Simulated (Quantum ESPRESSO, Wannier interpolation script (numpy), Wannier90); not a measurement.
# CoO: cost and accuracy of the Hall conductivities, part 2 of 2

Cheaper and tighter settings are run for CoO. Which results move, and what do they cost?

Quantum ESPRESSO and Wannier90; PBE, plane waves, spinors with spin–orbit coupling; Wannier interpolation.

So far. Step 12 (Berry-phase sums): On the meshes from coarse to fine the spin Hall component z:xy at 200 K reads -414, -414 and -414 (hbar/e) S/cm. The last step changes it by under 1 %, so at the Fermi energy the sum has settled for this model.

## 13. Trends

```
                                   run  Hall conductivity along the spin axis (S/cm)  spin Hall conductivity ((hbar/e) S/cm)  miss along the path near the Fermi energy, r.m.s. (eV)
    979.6 eV, SCF 8×8×8, Wannier 5×5×5                                          -825                                    -418                                                  0.0175
1115.7 eV, SCF 10×10×10, Wannier 6×6×6                                          -823                                    -415                                                  0.0086
1306.1 eV, SCF 12×12×12, Wannier 8×8×8                                          -822                                    -414                                                  0.0045
```

The runs together. The anomalous Hall conductivity by shift of the Fermi energy, zero at the neutral filling:

```
shift of the Fermi energy (eV)  979.6 eV, SCF 8×8×8, Wannier 5×5×5 (S/cm)  1115.7 eV, SCF 10×10×10, Wannier 6×6×6 (S/cm)  1306.1 eV, SCF 12×12×12, Wannier 8×8×8 (S/cm)
                         -1.50                                        5.4                                              4                                           -0.3
                         -1.40                                       12.3                                           10.1                                            7.6
                         -1.30                                       13.7                                           -2.9                                            1.2
                         -1.20                                       -3.8                                           -6.9                                           -8.4
                         -1.10                                       43.7                                           50.5                                           50.5
                         -1.00                                       59.6                                           66.5                                           66.2
                         -0.90                                       10.7                                           18.8                                             18
                         -0.80                                      -18.8                                          -21.7                                          -22.6
                         -0.65                                       -4.1                                          -12.8                                             -9
                         -0.55                                       13.7                                              1                                            7.3
                         -0.45                                       53.4                                           39.6                                             44
                         -0.35                                        152                                            153                                            163
                         -0.25                                       84.8                                            108                                           61.8
                         -0.15                                       -212                                           -172                                           -174
                         -0.05                                       -503                                           -508                                           -508
                          0.00                                       -825                                           -823                                           -822
                          0.05                                       -931                                           -903                                           -905
                          0.15                                       -392                                           -383                                           -380
                          0.25                                       15.5                                           13.9                                           30.6
                          0.35                                       47.5                                           27.2                                           26.2
                          0.45                                       34.2                                           28.7                                           27.4
                          0.55                                         33                                           30.9                                           29.4
                          0.65                                       35.7                                           35.2                                             34
                          0.80                                       45.5                                           47.6                                           45.7
                          0.90                                       54.5                                           57.5                                           55.6
                          1.00                                       83.1                                           80.8                                             78
                          1.10                                        112                                            147                                            138
                          1.20                                       53.3                                           65.9                                           74.6
                          1.30                                       36.9                                           59.4                                           59.3
                          1.40                                       44.6                                           44.8                                           51.1
                          1.50                                       24.5                                             36                                             25
```

## 14. Summary of results

| Item | Value |
| --- | --- |
| Hall conductivity along the spin axis, 979.6 eV, SCF 8×8×8, Wannier 5×5×5 | -825 S/cm |
| Hall conductivity along the spin axis, 1115.7 eV, SCF 10×10×10, Wannier 6×6×6 | -823 S/cm |
| Hall conductivity along the spin axis, 1306.1 eV, SCF 12×12×12, Wannier 8×8×8 | -822 S/cm |

From the first to the last of the runs compared the Hall conductivity along the spin axis goes from -825 to -822 S/cm; the last two runs agree within 1 %. The spin Hall value goes -418 → -415 → -414. The net moment goes 2.96 → 2.97 → 2.97 μB, and the miss along the path 18 → 8.6 → 4.5 meV. Only the intrinsic part is computed; wherever there are carriers, scattering adds side-jump and skew parts of either sign. The typed magnetic state was kept; it was not shown to be the lowest, and a real sample may order otherwise. Without a Hubbard U, semilocal functionals describe the d shells of such compounds poorly.

Wall times in the study that this comes from, which may hold more runs than are used here (PBE, spin-orbit, CoO, 2 atoms), on shared hosts:

| program | run | k-mesh | cutoff | hardware | runs | wall time |
| --- | --- | --- | --- | --- | --- | --- |
| Quantum ESPRESSO's pw.x | SCF | 8×8×8 to 12×12×12 | 979.6 eV to 1306.1 eV | 4 MPI ranks of Arm Neoverse V2 | 3 | 20 to 97 s each |
| Quantum ESPRESSO's pw.x | states at fixed density | 5×5×5 to 8×8×8 | 979.6 eV to 1306.1 eV | 4 MPI ranks of Arm Neoverse V2 | 3 | 27 s to 3.2 min each |
| Quantum ESPRESSO's pw2wannier90.x | – | 8×8×8 to 12×12×12 | 979.6 eV to 1306.1 eV | 4 MPI ranks of Arm Neoverse V2 | 3 | 13 to 74 s each |
| Wannier interpolation script | sums over meshes up to 135×135×135 | 5×5×5 | 979.6 eV | 4 threads of Arm Neoverse V2 | 1 | 68 s |
| Wannier interpolation script | sums over meshes up to 132×132×132 | 6×6×6 | 1115.7 eV | 4 threads of Arm Neoverse V2 | 1 | 77 s |
| Wannier90 | not converged | 8×8×8 | 1306.1 eV | 4 MPI ranks of Arm Neoverse V2 | 1 | – |
| Wannier interpolation script | sums over meshes up to 136×136×136 | 8×8×8 | 1306.1 eV | 4 threads of Arm Neoverse V2 | 1 | 87 s |

Each time is that of one step. Some steps read the files of earlier runs, which need not all be listed here.

[Logs and program files are shortened in this print: banners, set-up blocks, solver, clock and traceback lines can be left out without a mark of their own.]

[Logs are printed without paths, hosts, clocks, repeated set-up lines and the standing remarks that a program may print on its own settings, such as how far it seeks lower states.]

[Hosts, paths, dates, database ids (printed as entryN), source tags and the programs' standing remarks are cut or masked in the printed files.]

[Where a cell is said to come from a database of computed structures, the database is the Materials Project.]

[Lattice constants of own cells that a recipe calls measured were typed without a cited source.]

[This study's Quantum ESPRESSO runs used version 7.5.]
